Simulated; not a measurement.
# PtSeS (model structure): convergence and level of theory in optics

Settings are changed, step by step, from a base run on PtSeS (model structure). The cell was made here by substitution or stacking, whether or not such a phase is known.

Program: an electronic-structure code. Level of theory: DFT, PBE, plane-wave PAW, default files, scalar-relativistic, independent-particle optical response without local fields. Results are calculated unless marked as measured.

## Step 1: Starting point

The cell holds 3 atoms: 1 Pt, 1 Se and 1 S. Its edges and angles: a = 3.590 Å, b = 3.590 Å, c = 28.680 Å, α = 90.0°, β = 90.0°, γ = 120.0°. The Se of the upper face replaced by S in a single layer of PtSe2. Vacuum lies along c. The height across the vacuum is the one that the program set for its solve, not the one typed.

As a file:

```cif
data_structure
_symmetry_space_group_name_H-M 'P 1'
_symmetry_Int_Tables_number 1
_cell_length_a 3.5903
_cell_length_b 3.5903
_cell_length_c 28.6803
_cell_angle_alpha 90.000
_cell_angle_beta 90.000
_cell_angle_gamma 120.000
_cell_volume 320.16
loop_
_atom_site_label
_atom_site_type_symbol
_atom_site_fract_x
_atom_site_fract_y
_atom_site_fract_z
_atom_site_occupancy
Pt1 Pt 0.33333 0.66667 0.32306 1
Se2 Se 0.66667 0.33333 0.28052 1
S3 S 0.00000 0.00000 0.36560 1
```

## Step 2: Relaxation

The structure was built or cut out here, so it is relaxed before any spectrum is computed.

This step: DFT, PBE, plane-wave PAW, default files, scalar-relativistic, relaxation.

input.yaml

```yaml
crystal:
  lattice:
    - [3.59029255, 0.0, 0.0]
    - [-1.79514628, 3.10928455, 0.0]
    - [0.0, 0.0, 18.531]
  atoms:
    - { symbol: Pt, position: [0.33333333, 0.66666667, 0.5] }
    - { symbol: Se, position: [0.66666667, 0.33333333, 0.43416097] }
    - { symbol: S, position: [0.0, 0.0, 0.56583903] }
  periodic: [true, true, false]
kpoints:
  mp_grid: { grid: [9, 9, 1] }
scf:
  occupations: { method: fermi_dirac, width: 0.05 }
hamiltonian:
  xc: pbe
  pseudopotentials: { kind: paw }
output:
  forces: true
  stress: true
relax:
  f_tol: 0.02
  max_steps: 50
  cell: {}
```

Run with:

```bash
$ dft run input.yaml --threads 4 --pin off --max-ram 8192MiB --backend cpu --events-out ev --progress --plain --runs-dir out
```

Numbers of over 12 decimals in the logs are rounded to 6 here.

Log:

```text
[...]
F+E_penalty+E_count = -18895.25334571 eV   max|allowed force component| = 3.236e-3 eV/Å   (the final SCF, on the basis selected at the relaxed cell)
  cell:  # Å, volume = 332.7451 Å³
    - [3.660151, 2.9429207041216626e-9, 0]
    - [-1.830076, 3.169784, 0]
    - [0, 0, 28.680252]
  atoms:
    - { symbol: Pt, position: [0.333333, 0.666667, 0.324585] }
    - { symbol: Se, position: [0.666667, 0.333333, 0.278002] }
    - { symbol: S, position: [0, 0, 0.366598] }
[key lines of the parts left out:]
SCF converged after 9 iterations
Free energy (F): -18895.253346 eV
Fermi energy:    -5.212432 eV
P = ½ c Tr σ = 0.0104 N/m
```

Run time: 12 s. Hardware: 4 threads of Intel Xeon 6975P-C (Granite Rapids), shared host; peak memory 0.64 GiB.

With the open boundary the program solves in a cell lengthened to 28.7 Å along the normal; volumes below are of that cell.

Relaxation path:

```
step  energy less that of the first step (eV)  largest force component (eV/Å)  volume (Å³)
   1                                   0.0000                          1.9667       320.16
   2                                  -0.1610                          0.5709       330.17
   3                                  -0.1815                          0.1261       333.40
   4                                  -0.1821                          0.0230       332.80
   5                                  -0.1821                          0.0032       332.75
  6*                                  -0.1825                          0.0032       332.75
```

Relaxation steps marked * repeat the geometry before them on a plane-wave basis chosen anew for their cell, so energy and pressure can jump there.

The run keeps the 6 symmetry operations that it works with, so distortions that break them were not tested.

```csv
cell as run,before,after,change
a (Å),3.590,3.660,+1.9 %
b (Å),3.590,3.660,+1.9 %
```

The atoms that moved most (Å, along periodic axes as changes of fractional coordinates times the final cell, across vacuum about the mean position):

| atom | dx | dy | dz | length |
| --- | --- | --- | --- | --- |
| Se2 | 0.000 | 0.000 | -0.072 | 0.072 |
| Pt1 | 0.000 | 0.000 | 0.044 | 0.044 |
| S3 | 0.000 | 0.000 | 0.029 | 0.029 |

Final coordinates:

```xyz
3
Lattice="3.6602 0.0000 0.0000 -1.8301 3.1698 0.0000 0.0000 0.0000 28.6803" Properties=species:S:1:pos:R:3
Pt    0.0000    2.1132    9.3092
Se    1.8301    1.0566    7.9732
S     0.0000    0.0000   10.5141
```

The relaxation ends with a largest force component of 0.0032 eV/Å.

## Step 3: Spectrum

The spectrum is a sum over vertical transitions between filled and empty bands at the fixed density, so many empty bands are needed.

This step: DFT, PBE, plane-wave PAW, default files, scalar-relativistic, independent-particle optical response without local fields.

input.yaml

```yaml
crystal:
  lattice:
    - [3.6601511963, 2.9e-09, 0.0]
    - [-1.8300756007, 3.1697839162, 0.0]
    - [0.0, 0.0, 28.6802522597]
  atoms:
    - { symbol: Pt, position: [0.3333333333, 0.6666666667, 0.3245853065] }
    - { symbol: Se, position: [0.6666666667, 0.3333333333, 0.2780022834] }
    - { symbol: S, position: [0.0, 0.0, 0.3665984461] }
  periodic: [true, true, false]
kpoints:
  mp_grid: { grid: [8, 8, 1] }
scf:
  occupations: { method: fixed }
hamiltonian:
  xc: pbe
  pseudopotentials: { kind: paw }
output:
  optics:
    e_range: [0, 20]
    de: 0.05
    sigma: 0.05
    nscf_kmesh: { grid: [15, 15, 1] }
    bands: { spectra_wanted_up_to: 20 }
```

Log:

```text
[...]
Crystal: 3 atoms, lattice volume = 332.745 Å³
Basis set: ecut = 420 eV, 6491 PW (Γ)
Bands: 24, of which v1, the nominal top of the filled ones, is band 20 counted from 1 (19 counted from 0)
[...]
k-points: 10 of 64 (time reversal used)
[...]
SCF 1 converged in 11 iterations: F = -18895.254045 eV  dr2 = 8.76e-12
[...]
SCF converged after 11 iterations
Free energy (F): -18895.254045 eV
[...]
Fermi energy:    -5.973046 eV
[...]
(head of the table of spectra)
# eps_inf(xx yy zz) = 4.317039 4.317039 2.509021
# eps_inf_bands = all
# eps_inf_summed_bands(xx yy zz) = 4.301477 4.301477 2.493184
# eps_inf_completed(xx yy zz) = 4.317039 4.317039 2.509021
# k_sum = mesh_cells
# eps2_relative_error = 0.0007
# eps_inf_relative_error = 0.0039
# f_sum_n_eff(xx yy zz) = 22.639552 22.639552 22.555045 of n_electrons = 40.000000
# f_sum_n_eff_momentum_only(xx yy zz) = 20.311814 20.311814 20.225870
# n_bands = 110
# n_bands_set_by = photon_energy
# valid_up_to_ev = 27.296541
# evaluated_top_ev = 129.900000
# all_electron_strengths = true
# band_completion = completed
# lanczos_steps = 6
# wanted_up_to_ev = 20.000000
# change_inside_cells = 0.0005 (estimated)
```

The job ended after 45 s (4 threads; peak memory 1.6 GiB).

Read-outs, printed or worked out from the files:

```
static polarisability along x                         : 7.570 Å
onset (0.5 % absorbance, or the direct gap if higher) : 1.621 eV
strongest absorbance peak                             : 6.706 eV
peak absorbance                                       : 19.34 %
least direct gap on the mesh                          : 1.621 eV
bands summed                                          : 110
spectra valid up to                                   : 27.30 eV
program's estimate of the k-sum error in Im epsilon   : 0.07 %
electrons in the f-sum                                : 22.64
```

The absorbance of the free sheet, E ∥ x or y has structure finer than the step of the table below, so its rows give means over 0.5 eV, whole bins alone (the curve runs from 0 to 20 eV). Peaks (eV: height): 2.05: 18.8, 2.90: 18.2, 3.70: 13.0, 4.30: 12.9, 6.70: 19.3, 11.25: 13.4, 12.55: 13.7.

Table of absorbance of the free sheet, E ∥ x or y by photon energy; means over each step:

photon energy (eV), absorbance of the free sheet, E ∥ x or y (%) and a bar:
```
      1.0        0.0 
      1.5        3.2 ######
      2.0       15.8 #############################
      2.5       11.7 ######################
      3.0       14.2 ##########################
      3.5       10.1 ###################
      4.0        8.1 ###############
      4.5        6.6 ############
      5.0        6.2 ############
      5.5        4.9 #########
      6.0       11.0 ####################
      6.5       16.3 ##############################
      7.0       14.5 ###########################
      7.5        9.7 ##################
      8.0        6.3 ############
      8.5        5.0 #########
      9.0        5.0 #########
      9.5        6.1 ###########
     10.0        7.8 ##############
     10.5        7.6 ##############
     11.0        9.7 ##################
     11.5       12.0 ######################
     12.0       11.1 ####################
     12.5       12.6 #######################
     13.0        8.7 ################
     13.5        8.0 ###############
     14.0        8.0 ###############
     14.5        6.9 #############
     15.0        6.3 ############
     15.5        5.2 ##########
     16.0        4.4 ########
     16.5        4.4 ########
     17.0        4.2 ########
     17.5        3.7 #######
     18.0        3.3 ######
     18.5        3.2 ######
     19.0        2.9 #####
     19.5        2.7 #####
```

## Step 4: Coarser mesh, 9×9×1

A change of the response mesh tests the sum over the zone.

Changes to input.yaml since step 3:

```diff
@@ -22,3 +22,3 @@
     sigma: 0.05
-    nscf_kmesh: { grid: [15, 15, 1] }
+    nscf_kmesh: { grid: [9, 9, 1] }
     bands: { spectra_wanted_up_to: 20 }
```

Log:

```text
[...]
Crystal: 3 atoms, lattice volume = 332.745 Å³
Basis set: ecut = 420 eV, 6491 PW (Γ)
Bands: 24, of which v1, the nominal top of the filled ones, is band 20 counted from 1 (19 counted from 0)
[...]
k-points: 10 of 64 (time reversal used)
[...]
SCF 1 converged in 11 iterations: F = -18895.254045 eV  dr2 = 8.76e-12
[...]
SCF converged after 11 iterations
Free energy (F): -18895.254045 eV
[...]
Fermi energy:    -5.973046 eV
[...]
(head of the table of spectra)
# eps_inf(xx yy zz) = 4.317282 4.317282 2.509128
# eps_inf_bands = all
# eps_inf_summed_bands(xx yy zz) = 4.301694 4.301694 2.493318
# eps_inf_completed(xx yy zz) = 4.317282 4.317282 2.509128
# k_sum = mesh_cells
# eps2_relative_error = 0.0013
# eps_inf_relative_error = 0.0039
# f_sum_n_eff(xx yy zz) = 22.651168 22.651168 22.564996 of n_electrons = 40.000000
# f_sum_n_eff_momentum_only(xx yy zz) = 20.310838 20.310838 20.226491
# n_bands = 110
# n_bands_set_by = photon_energy
# valid_up_to_ev = 27.308702
# evaluated_top_ev = 130.300000
# all_electron_strengths = true
# band_completion = completed
# lanczos_steps = 6
# wanted_up_to_ev = 20.000000
# change_inside_cells = 0.0008 (estimated)
```

Elapsed: 29 s, on 4 threads; peak memory 1.3 GiB; 1.7 min of CPU time.

Read-outs, printed or worked out from the files:

```
static polarisability along x                         : 7.571 Å
onset (0.5 % absorbance, or the direct gap if higher) : 1.597 eV
peak absorbance                                       : 19.33 %
least direct gap on the mesh                          : 1.597 eV
spectra valid up to                                   : 27.31 eV
program's estimate of the k-sum error in Im epsilon   : 0.13 %
electrons in the f-sum                                : 22.65
```

The absorbance of the free sheet has structure finer than the step of the table below, so its rows give means over 0.5 eV, whole bins alone (the curve runs from 0 to 20 eV). Peaks (eV: height): base run 2.05: 18.8, 2.90: 18.2, 3.70: 13.0, 4.30: 12.9, 6.70: 19.3, 11.25: 13.4, 12.55: 13.7; coarser mesh, 9×9×1 2.05: 18.8, 2.90: 18.2, 3.70: 13.0, 4.30: 12.9, 6.70: 19.3, 11.25: 13.4, 12.55: 13.7.

The runs together. Table of absorbance of the free sheet by photon energy; means over each step:

| photon energy (eV) | base run (%) | coarser mesh, 9×9×1 (%) |
| --- | --- | --- |
| 1.0 | 0 | 0 |
| 1.5 | 3.24 | 3.24 |
| 2.0 | 15.8 | 15.8 |
| 2.5 | 11.7 | 11.7 |
| 3.0 | 14.2 | 14.2 |
| 3.5 | 10.1 | 10.1 |
| 4.0 | 8.10 | 8.09 |
| 4.5 | 6.61 | 6.62 |
| 5.0 | 6.24 | 6.24 |
| 5.5 | 4.95 | 4.95 |
| 6.0 | 11.0 | 11.0 |
| 6.5 | 16.3 | 16.3 |
| 7.0 | 14.5 | 14.5 |
| 7.5 | 9.74 | 9.75 |
| 8.0 | 6.34 | 6.34 |
| 8.5 | 5.00 | 5.01 |
| 9.0 | 5.02 | 5.03 |
| 9.5 | 6.11 | 6.11 |
| 10.0 | 7.80 | 7.79 |
| 10.5 | 7.59 | 7.59 |
| 11.0 | 9.67 | 9.67 |
| 11.5 | 12.0 | 12.0 |
| 12.0 | 11.1 | 11.1 |
| 12.5 | 12.6 | 12.6 |
| 13.0 | 8.72 | 8.72 |
| 13.5 | 8.04 | 8.04 |
| 14.0 | 7.98 | 7.98 |
| 14.5 | 6.86 | 6.86 |
| 15.0 | 6.34 | 6.34 |
| 15.5 | 5.23 | 5.23 |
| 16.0 | 4.37 | 4.37 |
| 16.5 | 4.40 | 4.40 |
| 17.0 | 4.16 | 4.16 |
| 17.5 | 3.75 | 3.75 |
| 18.0 | 3.34 | 3.34 |
| 18.5 | 3.24 | 3.24 |
| 19.0 | 2.85 | 2.85 |
| 19.5 | 2.65 | 2.65 |

The static polarisability stays at 7.57 Å, the least direct gap goes from 1.62 to 1.60 eV, the onset goes from 1.62 to 1.60 eV and the strongest peak stays at 6.71 eV, in 64 % of the base run's time.

## Step 5: Spin-orbit coupling

Does spin-orbit coupling matter here? It needs spinor wave functions, so it costs several times more.

This step: DFT, PBE, plane-wave PAW, default files, with spin-orbit coupling, independent-particle optical response without local fields.

Changes to input.yaml since step 4:

```diff
@@ -16,3 +16,6 @@
   xc: pbe
-  pseudopotentials: { kind: paw }
+  pseudopotentials: { kind: paw_fr }
+magnetization:
+  noncollinear: true
+  spin_orbit: true
 output:
@@ -22,3 +25,3 @@
     sigma: 0.05
-    nscf_kmesh: { grid: [9, 9, 1] }
+    nscf_kmesh: { grid: [15, 15, 1] }
     bands: { spectra_wanted_up_to: 20 }
```

Log:

```text
[...]
Crystal: 3 atoms, lattice volume = 332.745 Å³
Basis set: ecut = 420 eV, 6491 PW (Γ)
Bands: 48, of which v1, the nominal top of the filled ones, is band 40 counted from 1 (39 counted from 0)
[...]
k-points: 10 of 64 (time reversal used)
[...]
SCF 1 converged in 15 iterations: F = -18930.050648 eV  dr2 = 2.71e-12
[...]
SCF converged after 15 iterations
Magnetization: |M| = 0.0000 μB,  M = (+0.0000, +0.0000, +0.0000) μB
[...]
Free energy (F): -18930.050648 eV
[...]
Fermi energy:    -5.840707 eV
[...]
(head of the table of spectra)
# eps_inf(xx yy zz) = 4.240780 4.240780 2.474424
# eps_inf_bands = all
# eps_inf_summed_bands(xx yy zz) = 4.225415 4.225415 2.458796
# eps_inf_completed(xx yy zz) = 4.240780 4.240780 2.474424
# k_sum = mesh_cells
# eps2_relative_error = 0.0011
# eps_inf_relative_error = 0.0039
# f_sum_n_eff(xx yy zz) = 22.691547 22.691547 22.605482 of n_electrons = 40.000000
# f_sum_n_eff_momentum_only(xx yy zz) = 20.397374 20.397374 20.306337
# n_bands = 221
# n_bands_set_by = photon_energy
# valid_up_to_ev = 27.371311
# evaluated_top_ev = 130.000000
# all_electron_strengths = true
# band_completion = completed
# lanczos_steps = 6
# wanted_up_to_ev = 20.000000
# change_inside_cells = 0.0005 (estimated)
```

The job ended after 5.8 min (4 threads; peak memory 4 GiB; 18 min of CPU time).

Read-outs, printed or worked out from the files:

```
static polarisability along x                         : 7.396 Å
onset (0.5 % absorbance, or the direct gap if higher) : 1.488 eV
strongest absorbance peak                             : 6.761 eV
peak absorbance                                       : 16.33 %
least direct gap on the mesh                          : 1.488 eV
bands summed                                          : 221
spectra valid up to                                   : 27.37 eV
program's estimate of the k-sum error in Im epsilon   : 0.11 %
electrons in the f-sum                                : 22.69
```

The absorbance of the free sheet has structure finer than the step of the table below, so its rows give means over 0.5 eV, whole bins alone (the curve runs from 0 to 20 eV). Peaks (eV: height): base run 2.05: 18.8, 2.90: 18.2, 3.70: 13.0, 4.30: 12.9, 6.70: 19.3, 11.25: 13.4, 12.55: 13.7; spin-orbit coupling 2.25: 14.9, 2.85: 14.3, 3.85: 12.0, 5.80: 11.8, 6.75: 16.3, 11.60: 12.4, 12.60: 12.4.

The runs together. Table of absorbance of the free sheet by photon energy; means over each step:

```csv
photon energy (eV),base run (%),spin-orbit coupling (%)
1.0,0,0
1.5,3.24,3.91
2.0,15.8,13.1
2.5,11.7,13.0
3.0,14.2,13.6
3.5,10.1,10.1
4.0,8.10,8.91
4.5,6.61,7.69
5.0,6.24,6.15
5.5,4.95,6.01
6.0,11.0,11.6
6.5,16.3,14.4
7.0,14.5,13.7
7.5,9.74,10.8
8.0,6.34,6.87
8.5,5.00,5.44
9.0,5.02,5.55
9.5,6.11,6.64
10.0,7.80,7.73
10.5,7.59,7.82
11.0,9.67,9.84
11.5,12.0,11.6
12.0,11.1,10.9
12.5,12.6,11.5
13.0,8.72,8.79
13.5,8.04,7.81
14.0,7.98,7.90
14.5,6.86,7.08
15.0,6.34,6.44
15.5,5.23,5.27
16.0,4.37,4.57
16.5,4.40,4.29
17.0,4.16,4.03
17.5,3.75,3.84
18.0,3.34,3.40
18.5,3.24,3.19
19.0,2.85,2.97
19.5,2.65,2.69
```

The static polarisability goes from 7.57 to 7.40 Å, the least direct gap goes from 1.62 to 1.49 eV, the onset goes from 1.62 to 1.49 eV and the strongest peak goes from 6.71 to 6.76 eV, at 7.8 times the base run's time.

## Step 6: Runs side by side

Times are for 4 threads of Intel Xeon 6975P-C (Granite Rapids), shared host. The runs compared:

```
no.                  run  onset (0.5 % absorbance, or the direct gap if higher) (eV)  static polarisability along x (Å)  strongest absorbance peak (eV)     time  memory (GiB)
  1             spectrum                                                       1.621                              7.570                           6.706     45 s           1.6
  2  coarser mesh, 9×9×1                                                       1.597                              7.571                           6.706     29 s           1.3
  3  spin-orbit coupling                                                       1.488                              7.396                           6.761  5.8 min           4.0
```

## Step 7: What came out

| Quantity | Value |
| --- | --- |
| static polarisability along x | 7.57 Å |
| onset (0.5 % absorbance, or the direct gap if higher) | 1.62 eV |
| strongest absorbance peak | 6.71 eV |
| peak absorbance | 19.3 % |

The static polarisability moves most in “spin-orbit coupling” (-2 %). It changes by under 1 % in “coarser mesh, 9×9×1”. Lines 0.05 eV wide carry a tail of absorption under the direct gap, past the threshold already at 1.52 eV. Across the runs of step 6 the onset (0.5 % absorbance, or the direct gap if higher) runs from 1.49 eV (spin-orbit coupling) to 1.62 eV (spectrum), while the wall time spans a factor of 12. Excitons and phonon-assisted transitions are missing, and so are local fields; PBE gaps are as a rule too small, which pulls the onset down and the polarisability up. In the base run ε includes the program's bounded estimate of what the bands above those summed add. Spin-orbit coupling is left out of the base run although heavy atoms are present. In the base run the cell is 28.7 Å high, and the in-plane polarisability is (ε − 1) times that height over 4π; a run in another cell uses its own height.

[Logs are printed without paths, hosts, clocks, repeated set-up lines and the standing remarks that a program may print on its own settings, such as how far it seeks lower states.]

[Hosts, paths, dates, database ids (printed as entryN), source tags and the programs' standing remarks are cut or masked in the printed files.]
